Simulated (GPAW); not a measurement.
## A GW chain in GPAW: CaS (Oldhamite)

How does a plane-wave GW calculation on CaS (Oldhamite) run from the first input to the gap?

Program: GPAW 26.7.0. Level of theory: LDA and many-body steps on it, plane waves. Results are calculated unless marked as measured.

The database entry behind the starting cell differs from later determinations by our own check (0.1 to 0.3 % short, probably kX units), so it need not match the best structure at ambient conditions.

## (1) Starting point

The structure is cubic, space group Fm-3m (No. 225). Conventional cell: a = 5.686 Å, b = 5.686 Å, c = 5.686 Å, α = 90.00°, β = 90.00°, γ = 90.00°. Nearest to Ca lie 6 S at 2.84 Å. Nearest to S lie 6 Ca at 2.84 Å. Farther neighbours and most contacts between anions are not listed.

The cell and positions come from the Crystallography Open Database and are kept as given unless a step says otherwise.

## (2) Ground state

This step: GPAW 26.7.0; DFT, LDA, plane waves, PAW.

The ground-state density comes first.

Contents of run.py:

```python
import json
import numpy as np
from gpaw.mpi import world
from ase import Atoms
from gpaw import GPAW, PW, FermiDirac

atoms = Atoms(['Ca', 'S'],
    cell=[[0.0000000000, 2.8430000000, 2.8430000000],
      [2.8430000000, 0.0000000000, 2.8430000000],
      [2.8430000000, 2.8430000000, 0.0000000000]],
    scaled_positions=[[0.0000000000, 0.0000000000, 0.0000000000],
      [0.5000000000, 0.5000000000, 0.5000000000]],
    pbc=(True, True, True))
calc = GPAW(mode=PW(450),
    xc='LDA',
    kpts={'size': (8, 8, 8), 'gamma': True},
    occupations=FermiDirac(0.001),
    nbands=-7,
    convergence={'density': 1e-6, 'bands': -3},
    maxiter=100,
    txt='gs.txt')
atoms.calc = calc
res = {'energy': atoms.get_potential_energy()}
kpts = calc.get_ibz_k_points()
res['kpts'] = kpts
res['eigenvalues'] = [calc.get_eigenvalues(kpt=k) for k in range(len(kpts))]
res['n_electrons'] = calc.get_number_of_electrons()
calc.write('gs.gpw')

if world.rank == 0:
    with open('result.json', 'w') as f:
        json.dump(res, f, default=lambda x: x.tolist())
```

Run with:

```sh
$ mpirun -n 4 gpaw python run.py
```

Numbers of over 12 decimals in the logs are rounded to 6 here.

Output:

```text
__  _  _
 | _ |_)|_||  |
 |__||  | ||/\| - 26.7.0

Input parameters:
  mode=PW(ecut=450.000000),
  convergence={'density': 1e-06, 'bands': -3},
  kpts=MonkhorstPack(size=(8, 8, 8), gamma=True),
  maxiter=100,
  nbands=-7,
  occupations=Occupations(name='fermi-dirac', width=0.001, fixmagmom=False),
  xc=XC(name='LDA')
  [... matrices ...]
Diagonalizing LCAO Hamiltonian
Converting LCAO to pw mode

                S

       Ca

Atoms  # Å, Bohr magnetons
|   | symbol |        x |        y |        z |    initial magnetic moments |
| 0 |     Ca | 0.000000 | 0.000000 | 0.000000 | ( 0.0000,  0.0000,  0.0000) |
| 1 |      S | 2.843000 | 2.843000 | 2.843000 | ( 0.0000,  0.0000,  0.0000) |

Unit cell  # Å
| periodic |        x |        y |        z |  lengths |    angles |
|      yes | 0.000000 | 2.843000 | 2.843000 | 4.020609 | 60.000000 |
|      yes | 2.843000 | 0.000000 | 2.843000 | 4.020609 | 60.000000 |
|      yes | 2.843000 | 2.843000 | 0.000000 | 4.020609 | 60.000000 |

Number of symmetries: 48
Symmetry operations  # r_c * U_cc + t_c -> r_c
|    | kind |            matrix            |
|  0 |  σ   |  1, 0, 0,  1, 0,-1,  1,-1, 0 |
|  1 |  C2  |  1, 0, 0,  1,-1, 0,  1, 0,-1 |
|  2 |  E   |  1, 0, 0,  0, 1, 0,  0, 0, 1 |
|  3 |  σ   |  1, 0, 0,  0, 0, 1,  0, 1, 0 |
|  4 |  C4  |  1, 0,-1,  1, 0, 0,  1,-1, 0 |
|  5 |  S6  |  1, 0,-1,  1,-1, 0,  1, 0, 0 |
|  6 |  σ   |  1, 0,-1,  0, 1,-1,  0, 0,-1 |
|  7 |  C3  |  1, 0,-1,  0, 0,-1,  0, 1,-1 |
|  8 |  S6  |  1,-1, 0,  1, 0, 0,  1, 0,-1 |
|  9 |  C4  |  1,-1, 0,  1, 0,-1,  1, 0, 0 |
| 10 |  C3  |  1,-1, 0,  0,-1, 1,  0,-1, 0 |
| 11 |  σ   |  1,-1, 0,  0,-1, 0,  0,-1, 1 |
| 12 |  σ   |  0, 1, 0,  1, 0, 0,  0, 0, 1 |
| 13 |  C4  |  0, 1, 0,  0, 1,-1, -1, 1, 0 |
| 14 |  C3  |  0, 1, 0,  0, 0, 1,  1, 0, 0 |
| 15 |  S6  |  0, 1, 0, -1, 1, 0,  0, 1,-1 |
| 16 |  C2  |  0, 1,-1,  1, 0,-1,  0, 0,-1 |
| 17 |  σ   |  0, 1,-1,  0, 1, 0, -1, 1, 0 |
| 18 |  S4  |  0, 1,-1,  0, 0,-1,  1, 0,-1 |
| 19 |  C4  |  0, 1,-1, -1, 1, 0,  0, 1, 0 |
| 20 |  C3  |  0, 0, 1,  1, 0, 0,  0, 1, 0 |
| 21 |  σ   |  0, 0, 1,  0, 1, 0,  1, 0, 0 |
| 22 |  S6  |  0, 0, 1,  0,-1, 1, -1, 0, 1 |
| 23 |  C4  |  0, 0, 1, -1, 0, 1,  0,-1, 1 |
| 24 |  S4  |  0, 0,-1,  1, 0,-1,  0, 1,-1 |
| 25 |  C3  |  0, 0,-1,  0, 1,-1,  1, 0,-1 |
| 26 |  C2  |  0, 0,-1,  0,-1, 0, -1, 0, 0 |
| 27 |  S6  |  0, 0,-1, -1, 0, 0,  0,-1, 0 |
| 28 |  S4  |  0,-1, 1,  1,-1, 0,  0,-1, 0 |
| 29 |  C4  |  0,-1, 1,  0, 0, 1, -1, 0, 1 |
| 30 |  C2  |  0,-1, 1,  0,-1, 0,  1,-1, 0 |
| 31 |  σ   |  0,-1, 1, -1, 0, 1,  0, 0, 1 |
| 32 |  C3  |  0,-1, 0,  1,-1, 0,  0,-1, 1 |
| 33 |  S6  |  0,-1, 0,  0, 0,-1, -1, 0, 0 |
| 34 |  S4  |  0,-1, 0,  0,-1, 1,  1,-1, 0 |
| 35 |  C2  |  0,-1, 0, -1, 0, 0,  0, 0,-1 |
| 36 |  C2  | -1, 1, 0,  0, 1, 0,  0, 1,-1 |
| 37 |  S6  | -1, 1, 0,  0, 1,-1,  0, 1, 0 |
| 38 |  S4  | -1, 1, 0, -1, 0, 1, -1, 0, 0 |
| 39 |  C3  | -1, 1, 0, -1, 0, 0, -1, 0, 1 |
| 40 |  S6  | -1, 0, 1,  0, 0, 1,  0,-1, 1 |
| 41 |  C2  | -1, 0, 1,  0,-1, 1,  0, 0, 1 |
| 42 |  C3  | -1, 0, 1, -1, 1, 0, -1, 0, 0 |
| 43 |  S4  | -1, 0, 1, -1, 0, 0, -1, 1, 0 |
| 44 |  C2  | -1, 0, 0,  0, 0,-1,  0,-1, 0 |
| 45 |  i   | -1, 0, 0,  0,-1, 0,  0, 0,-1 |
| 46 |  σ   | -1, 0, 0, -1, 1, 0, -1, 0, 1 |
| 47 |  C2  | -1, 0, 0, -1, 0, 1, -1, 1, 0 |

BZ-sampling:
  Number of BZ points: 512
  Number of IBZ points: 29

  Monkhorst-Pack size: [8, 8, 8]
  Monkhorst-Pack shift: [0.0625, 0.0625, 0.0625]

K-points  # in reciprocal-cell coordinates
|     |                                coordinates |     weight |
|   0 | (  0.00000000,   0.00000000,   0.00000000) | 0.00195312 |
|   1 | (  0.12500000,   0.12500000,   0.00000000) | 0.01171875 |
|   2 | (  0.12500000,   0.12500000,   0.12500000) | 0.01562500 |
|   3 | (  0.25000000,   0.12500000,   0.12500000) | 0.02343750 |
|   4 | (  0.25000000,   0.25000000,   0.00000000) | 0.01171875 |
|   5 | (  0.25000000,   0.25000000,   0.12500000) | 0.04687500 |
|   6 | (  0.25000000,   0.25000000,   0.25000000) | 0.01562500 |
|   7 | (  0.37500000,   0.25000000,  -0.37500000) | 0.04687500 |
|   8 | (  0.37500000,   0.25000000,   0.12500000) | 0.04687500 |
|   9 | (  0.37500000,   0.25000000,   0.25000000) | 0.04687500 |
| ... |                                            |            |
|  28 | (  0.50000000,   0.50000000,   0.50000000) | 0.00781250 |

Plane wave coefficients: 1012
Cutoff: 450.000000 eV

Spin-components: 1 (collinear spins)
Bands:           15
Projectors:      10
Spin-degeneracy: 2
Datatype:        complex128

  Storage: CPU
  Wave functions: 6_716_400 bytes (1_679_100 per core)
  Projectors: 9_402_960 bytes (2_350_740 per core)
  [... matrices ...]
Parallelization:
  kpt:    4
  domain: 1
  band:   1

Density:
  Valence electrons: 16.0
  Components: 1
  Grid points: [20 20 20]
  Charge: 0.0  # |e|

Potential:
  Grid points: [20 20 20]

species:
  Ca:
    name:    Calcium
    Z:       20.0
    valence: 10
    core:    10
    charge:  0.0  # [|e|]
    compensation charges:
      type: gauss
      rc: 0.37  # [Å]
      lmax: 2
    cutoffs:
      filter: 2.10  # [Å]
      core: 1.17  # [Å]
    projectors
    | kind |    occ | energy [eV] | rcut [Å] |
    |   3s |  2.000 |     -46.826 |    1.175 |
    |   4s |  2.000 |      -3.864 |    1.175 |
    |   3p |  6.000 |     -27.986 |    1.154 |
    |    p |        |      -0.774 |    1.154 |
    |    d |        |       0.000 |    0.937 |

    Using partial waves for Ca as LCAO basis

  S:
    name:    Sulfur
    Z:       16.0
    valence: 6
    core:    10
    charge:  0.0  # [|e|]
    compensation charges:
      type: gauss
      rc: 0.24  # [Å]
      lmax: 2
    cutoffs:
      filter: 1.77  # [Å]
      core: 1.66  # [Å]
    projectors
    | kind |    occ | energy [eV] | rcut [Å] |
    |   3s |  2.000 |     -17.278 |    0.974 |
    |   3p |  4.000 |      -7.106 |    0.979 |
    |    s |        |       9.933 |    0.974 |
    |    p |        |      20.105 |    0.979 |
    |    d |        |       0.000 |    0.900 |

    Using partial waves for S as LCAO basis

Reference energy: -29290.996798  # eV

eigensolver:
  PPCG
  Converge bands: -3
  niter=2

density mixing:
  MSR1-Mixer
  Pratt-step length: 0.05
  Maximum mixing coefficient: 0.75
  Old densities: 10
  SVD Regularization: 0.005
  Good broyden scale: 1.0
  Trust region scale: 1.0
  Backstep threshold: 4.0
  History deletion threshold: 6.0
  Fourier metric: weight=20.0, sigma=0.015

occupation numbers:
  Fermi-Dirac:
    width: 0.0010  # eV

poisson solver:
  ecut: 3600.000000  # eV

xc functional:
  name: None

Initialization done in: 1.087 s

convergence criteria:
- Maximum integral of absolute [dens]ity change: 1e-06 electrons / valence electron
- Maximum [total energy] change in last 3 cyles: 0.0005 eV / valence electron
- Maximum integral of absolute [eigenst]ate change: 4e-08 eV^2 / valence electron
maximum number of iterations: 100

SCF iterations
|iter     |     time |      energy | eigst |  dens |
|iter:   1|  |  -11.620491 | +2.10 |       |
|iter:   2|  |  -11.628190 | +0.65 | -1.17 |
|iter:   3|  |  -11.506522 | -0.01 | -1.21 |
|iter:   4|  |  -11.496911 | -0.47 | -1.59 |
|iter:   5|  |  -11.494674 | -1.45 | -1.89 |
|iter:   6|  |  -11.494639c| -2.87 | -2.83 |
|iter:   7|  |  -11.494637c| -3.94 | -3.43 |
|iter:   8|  |  -11.494637c| -5.00 | -4.16 |
|iter:   9|  |  -11.494637c| -6.07 | -4.79 |
|iter:  10|  |  -11.494637c| -6.89 | -5.59 |
|iter:  11|  |  -11.494637c| -7.73c| -6.97c|

Converged in 11 steps
SCF loop duration: 1.913 s (0.174 s/step)
Energy contributions relative to reference atoms: (reference = -29290.996798)
  [... matrices ...]
Energy contributions:
  Kinetic:           8.326839
  Coulomb:          -6.588256
  Zero:             -0.588750
  External:          0.000000
  Xc:              -12.644470
  Entropy:          -0.000000
  Spinorbit:         0.000000
  ----------------------------
  Free energy:     -11.494637
  Extrapolated:    -11.494637

dipole moment: (-18.824189, -18.824189, -18.824189)  # |e|*Ang

Fermi level: 5.547
Eigenvalues  # (at kpt = [0.000, 0.000, 0.000])
| band index |      eig [eV] | occ [0-2] |
|          0 |       -34.793 |     2.000 |
|          1 |       -16.050 |     2.000 |
|          2 |       -16.050 |     2.000 |
|          3 |       -16.050 |     2.000 |
|          4 |        -7.311 |     2.000 |
|          5 |         4.006 |     2.000 |
|          6 |         4.006 |     2.000 |
|          7 |         4.006 |     2.000 |
|          8 |         7.909 |     0.000 |
|          9 |         7.982 |     0.000 |
|         10 |         7.982 |     0.000 |
|         11 |         7.982 |     0.000 |
|         12 |         8.612 |     0.000 |
|         13 |         8.612 |     0.000 |
|         14 |        14.638 |     0.000 |

Gap: 2.164 eV
Transition (v -> c):
  (s=0, k=0, n=7, [0.00, 0.00, 0.00]) -> (s=0, k=24, n=8, [0.50, 0.50, 0.00])
Direct/indirect transitions are different
Direct gap: 2.991 eV
Transition at: (s=0, k=24, n=7, [0.50, 0.50, 0.00])
# Writing to gs.gpw (mode='')
  [... matrices ...]
```

Run time: 4.7 s. Hardware: 4 MPI ranks of Arm Neoverse V1, shared host; peak memory 0.58 GiB; 18 s of CPU time.

Numbers from this step:

```yaml
total_energy: -11.49 eV
gap: 2.164 eV
k_of_the_valence_top: 0, 0, 0
k_of_the_conduction_bottom: 0.5, 0.5, 0
least_direct_gap: 2.991 eV
```

The gap is indirect, with the least direct gap 0.83 eV higher.

## (3) Bands along the symmetry lines

The cheap functional maps the bands first; the places of the edges decide which points the dearer methods must see.

Contents of run.py:

```python
import json
import numpy as np
from gpaw.mpi import world
from gpaw import GPAW

path = [[0.000000, 0.000000, 0.000000],
    [0.062500, 0.000000, 0.062500],
    [0.125000, 0.000000, 0.125000],
    [0.187500, 0.000000, 0.187500],
    [0.250000, 0.000000, 0.250000],
    [0.312500, 0.000000, 0.312500],
    [0.375000, 0.000000, 0.375000],
    [0.437500, 0.000000, 0.437500],
    [0.500000, 0.000000, 0.500000],
    [0.515625, 0.031250, 0.515625],
    [0.531250, 0.062500, 0.531250],
    [0.546875, 0.093750, 0.546875],
    [0.562500, 0.125000, 0.562500],
    [0.578125, 0.156250, 0.578125],
    [0.593750, 0.187500, 0.593750],
    [0.609375, 0.218750, 0.609375],
    [0.625000, 0.250000, 0.625000],
    [0.375000, 0.375000, 0.750000],
    [0.328125, 0.328125, 0.656250],
    [0.281250, 0.281250, 0.562500],
    [0.234375, 0.234375, 0.468750],
    [0.187500, 0.187500, 0.375000],
    [0.140625, 0.140625, 0.281250],
    [0.093750, 0.093750, 0.187500],
    [0.046875, 0.046875, 0.093750],
    [0.000000, 0.000000, 0.000000],
    [0.062500, 0.062500, 0.062500],
    [0.125000, 0.125000, 0.125000],
    [0.187500, 0.187500, 0.187500],
    [0.250000, 0.250000, 0.250000],
    [0.312500, 0.312500, 0.312500],
    [0.375000, 0.375000, 0.375000],
    [0.437500, 0.437500, 0.437500],
    [0.500000, 0.500000, 0.500000],
    [0.500000, 0.468750, 0.531250],
    [0.500000, 0.437500, 0.562500],
    [0.500000, 0.406250, 0.593750],
    [0.500000, 0.375000, 0.625000],
    [0.500000, 0.343750, 0.656250],
    [0.500000, 0.312500, 0.687500],
    [0.500000, 0.281250, 0.718750],
    [0.500000, 0.250000, 0.750000],
    [0.500000, 0.218750, 0.718750],
    [0.500000, 0.187500, 0.687500],
    [0.500000, 0.156250, 0.656250],
    [0.500000, 0.125000, 0.625000],
    [0.500000, 0.093750, 0.593750],
    [0.500000, 0.062500, 0.562500],
    [0.500000, 0.031250, 0.531250],
    [0.500000, 0.000000, 0.500000]]
calc = GPAW('gs.gpw').fixed_density(kpts=path,
    symmetry='off',
    nbands=18,
    convergence={'bands': 14},
    txt='bands.txt')
res = {}
kpts = calc.get_ibz_k_points()
res['kpts'] = kpts
res['eigenvalues'] = [calc.get_eigenvalues(kpt=k) for k in range(len(kpts))]
res['n_electrons'] = calc.get_number_of_electrons()

if world.rank == 0:
    with open('result.json', 'w') as f:
        json.dump(res, f, default=lambda x: x.tolist())
```

Run with:

```sh
$ mpirun -n 4 gpaw python run.py
```

Output:

```text
Diagonalizing LCAO Hamiltonian
Converting LCAO to pw mode
convergence criteria:
- Maximum integral of absolute [eigenst]ate change: 4e-08 eV^2 / valence electron
maximum number of iterations: 100

SCF iterations
|iter     |     time |      energy | eigst |  dens |
|iter:   1|  |             | +2.43 |       |
|iter:   2|  |             | +1.24 |       |
|iter:   3|  |             | +0.03 |       |
[...]
|iter:   7|  |             | -6.01 |       |
|iter:   8|  |             | -7.35 |       |
|iter:   9|  |             | -8.04c|       |
SCF steps: 9
  __  _  _
 | _ |_)|_||  |
 |__||  | ||/\| - 26.7.0

Input parameters:
  mode=PW(ecut=450.000000),
  convergence={'bands': 14},
  gpts=array([20, 20, 20]),
  kpts=KPoints(kpts=array([[0.      , 0.      , 0.      ],
         [0.0625  , 0.      , 0.0625  ],
         [0.125   , 0.      , 0.125   ],
         [0.1875  , 0.      , 0.1875  ],
[...]
[0.515625, 0.03125 , 0.515625],
[...]
[0.546875, 0.09375 , 0.546875],
[...]
[0.578125, 0.15625 , 0.578125],
[...]
[0.609375, 0.21875 , 0.609375],
[...]
[0.328125, 0.328125, 0.65625 ],
[...]
[0.234375, 0.234375, 0.46875 ],
[...]
[0.140625, 0.140625, 0.28125 ],
[...]
[0.046875, 0.046875, 0.09375 ],
[...]
[0.5     , 0.0625  , 0.5625  ],
         [0.5     , 0.03125 , 0.53125 ],
         [0.5     , 0.      , 0.5     ]])),
  maxiter=100,
  nbands=18,
  occupations=Occupations(name='fermi-dirac', width=0.001, fixmagmom=False),
  parallel={},
  symmetry=Symmetry(point_group=False, time_reversal=False),
  xc=XC(name='LDA')
  [... matrices ...]
timing:  # [seconds]
  Total: 0.025  # ━━━━━━━━━━━━━━━━━━━━━━━━━━━━━━━━━━━━━━━━━━━━━━━━━━━━━━━━━━━
```

It took 5.2 s on 4 MPI ranks; peak memory 0.61 GiB; 21 s of CPU time.

Numbers from this step:

| Item | Value |
| --- | --- |
| gap | 2.164 eV |
| k of the valence top | 0, 0, 0 |
| k of the conduction bottom | 0.5, 0, 0.5 |
| least direct gap | 2.991 eV |

The gap is 2.164 eV, as in the run before at this level.

Electronic bands along the path, in eV, zero at the top of the highest filled band; v1 is the highest filled band, c1 the lowest empty one:

| point | v4 | v3 | v2 | v1 | c1 | c2 | c3 | c4 |
| --- | --- | --- | --- | --- | --- | --- | --- | --- |
| Γ | -11.32 | 0.00 | 0.00 | 0.00 | 3.90 | 3.98 | 3.98 | 3.98 |
| halfway | -10.89 | -2.02 | -0.55 | -0.55 | 2.92 | 4.98 | 5.00 | 5.71 |
| X | -10.67 | -2.33 | -0.83 | -0.83 | 2.16 | 5.45 | 5.78 | 6.60 |
| halfway | -10.63 | -2.27 | -1.22 | -0.90 | 2.58 | 5.72 | 6.15 | 6.48 |
| U | -10.56 | -2.09 | -1.93 | -1.04 | 3.50 | 6.12 | 6.24 | 6.24 |
| jump to K | -10.56 | -2.09 | -1.93 | -1.04 | 3.50 | 6.12 | 6.24 | 6.24 |
| halfway | -10.80 | -2.17 | -0.92 | -0.91 | 4.46 | 4.76 | 5.06 | 5.64 |
| Γ | -11.32 | 0.00 | 0.00 | 0.00 | 3.90 | 3.98 | 3.98 | 3.98 |
| halfway | -10.92 | -1.89 | -0.69 | -0.69 | 4.08 | 4.78 | 4.78 | 6.03 |
| L | -10.47 | -3.19 | -1.18 | -1.18 | 5.01 | 5.88 | 6.00 | 6.00 |
| halfway | -10.51 | -2.71 | -1.54 | -1.19 | 4.80 | 5.12 | 6.25 | 6.58 |
| W | -10.55 | -1.83 | -1.83 | -1.59 | 4.65 | 4.65 | 5.81 | 6.27 |
| halfway | -10.61 | -2.21 | -1.24 | -1.24 | 2.98 | 5.65 | 6.13 | 6.41 |
| X | -10.67 | -2.33 | -0.83 | -0.83 | 2.16 | 5.45 | 5.78 | 6.60 |

The electronic bands as a text plot (rows in eV, shown from -8.0 to 4.6 only):

```
    4.3 |++++              +    ++++++++++++++++           +
    3.8 |++++                      +++++++++                +
    3.3 |    +           ++
    2.8 |     ++++     ++                                    ++
    2.2 |         +++++                                        ++
    1.7 |
    1.2 |
    0.7 |
    0.1 |**                          ****
   -0.4 | ******                 *****  ****
   -0.9 |  **   *********************    ** *****             ***
   -1.4 |    *         **   **** **        *     *************
   -2.0 |     **         ***    *           *           ******
   -2.5 |       *********  *****             **       ***     ***
   -3.0 |                                      *******
   -3.5 |
   -4.1 |
   -4.6 |
   -5.1 |
   -5.6 |
   -6.2 |
   -6.7 |
   -7.2 |
   -7.7 |
         Γ           X  U|K            Γ         L        W     X
```

## (4) Empty states on the mesh, 4×4×4 mesh, 155 bands

The sums over transitions need many empty states on a uniform mesh; this step solves for them.

Contents of run.py:

```python
import json
import numpy as np
from gpaw.mpi import world
from gpaw import GPAW

calc = GPAW('gs.gpw').fixed_density(kpts={'size': (4, 4, 4), 'gamma': True},
    parallel={'domain': 1, 'band': 1},
    txt='nscf.txt')
calc.diagonalize_full_hamiltonian(nbands=155)
calc.write('full.gpw', mode='all')
res = {}
kpts = calc.get_ibz_k_points()
res['kpts'] = kpts
res['eigenvalues'] = [calc.get_eigenvalues(kpt=k) for k in range(len(kpts))]
res['n_electrons'] = calc.get_number_of_electrons()

if world.rank == 0:
    with open('result.json', 'w') as f:
        json.dump(res, f, default=lambda x: x.tolist())
```

Run with:

```sh
$ mpirun -n 4 gpaw python run.py
```

Output:

```text
Diagonalizing LCAO Hamiltonian
Converting LCAO to pw mode
convergence criteria:
- Maximum integral of absolute [eigenst]ate change: 4e-08 eV^2 / valence electron
maximum number of iterations: 100

SCF iterations
|iter     |     time |      energy | eigst |  dens |
|iter:   1|  |             | +2.08 |       |
|iter:   2|  |             | +0.73 |       |
|iter:   3|  |             | +0.03 |       |
[...]
|iter:  10|  |             | -6.26 |       |
|iter:  11|  |             | -7.11 |       |
|iter:  12|  |             | -7.71c|       |
SCF steps: 12
  __  _  _
 | _ |_)|_||  |
 |__||  | ||/\| - 26.7.0

Input parameters:
  mode=PW(ecut=450.000000),
  convergence={'density': 1e-06, 'bands': -3},
  gpts=array([20, 20, 20]),
  kpts=MonkhorstPack(size=(4, 4, 4), gamma=True),
  maxiter=100,
  nbands=15,
  occupations=Occupations(name='fermi-dirac', width=0.001, fixmagmom=False),
  parallel={'domain': 1, 'band': 1},
  xc=XC(name='LDA')
Matrix size: 998x998
# Writing to full.gpw (mode='all')
  [... matrices ...]

timing:  # [seconds]
  Total: 2.243  # ━━━━━━━━━━━━━━━━━━━━━━━━━━━━━━━━━━━━━━━━━━━━━━━━━━━━━━━━━━━
```

Elapsed: 5.8 s, on 4 MPI ranks; peak memory 0.83 GiB.

This step gave:

```
gap                                                           : 2.164 eV
k of the valence top                                          : 0, 0, 0
k of the conduction bottom                                    : 0.5, 0.5, 0
least direct gap                                              : 2.991 eV
k points computed                                             : 8
lowest point of the top converged band, above the valence top : 114.3931 eV
```

On this mesh the gap is 2.164 eV.

[end of part 1 of 2]

[Paths, hosts, dates, memory and timing lines, banners, echoed tables and standing remarks are left out of the program output.]

[Logs are printed without paths, hosts, clocks, repeated set-up lines and the standing remarks that a program may print on its own settings, such as how far it seeks lower states.]

[Runs of the session that timed out or met a known fault of the program may be left out.]

[Hosts, paths, dates, database ids (printed as entryN), source tags and the programs' standing remarks are cut or masked in the printed files.]
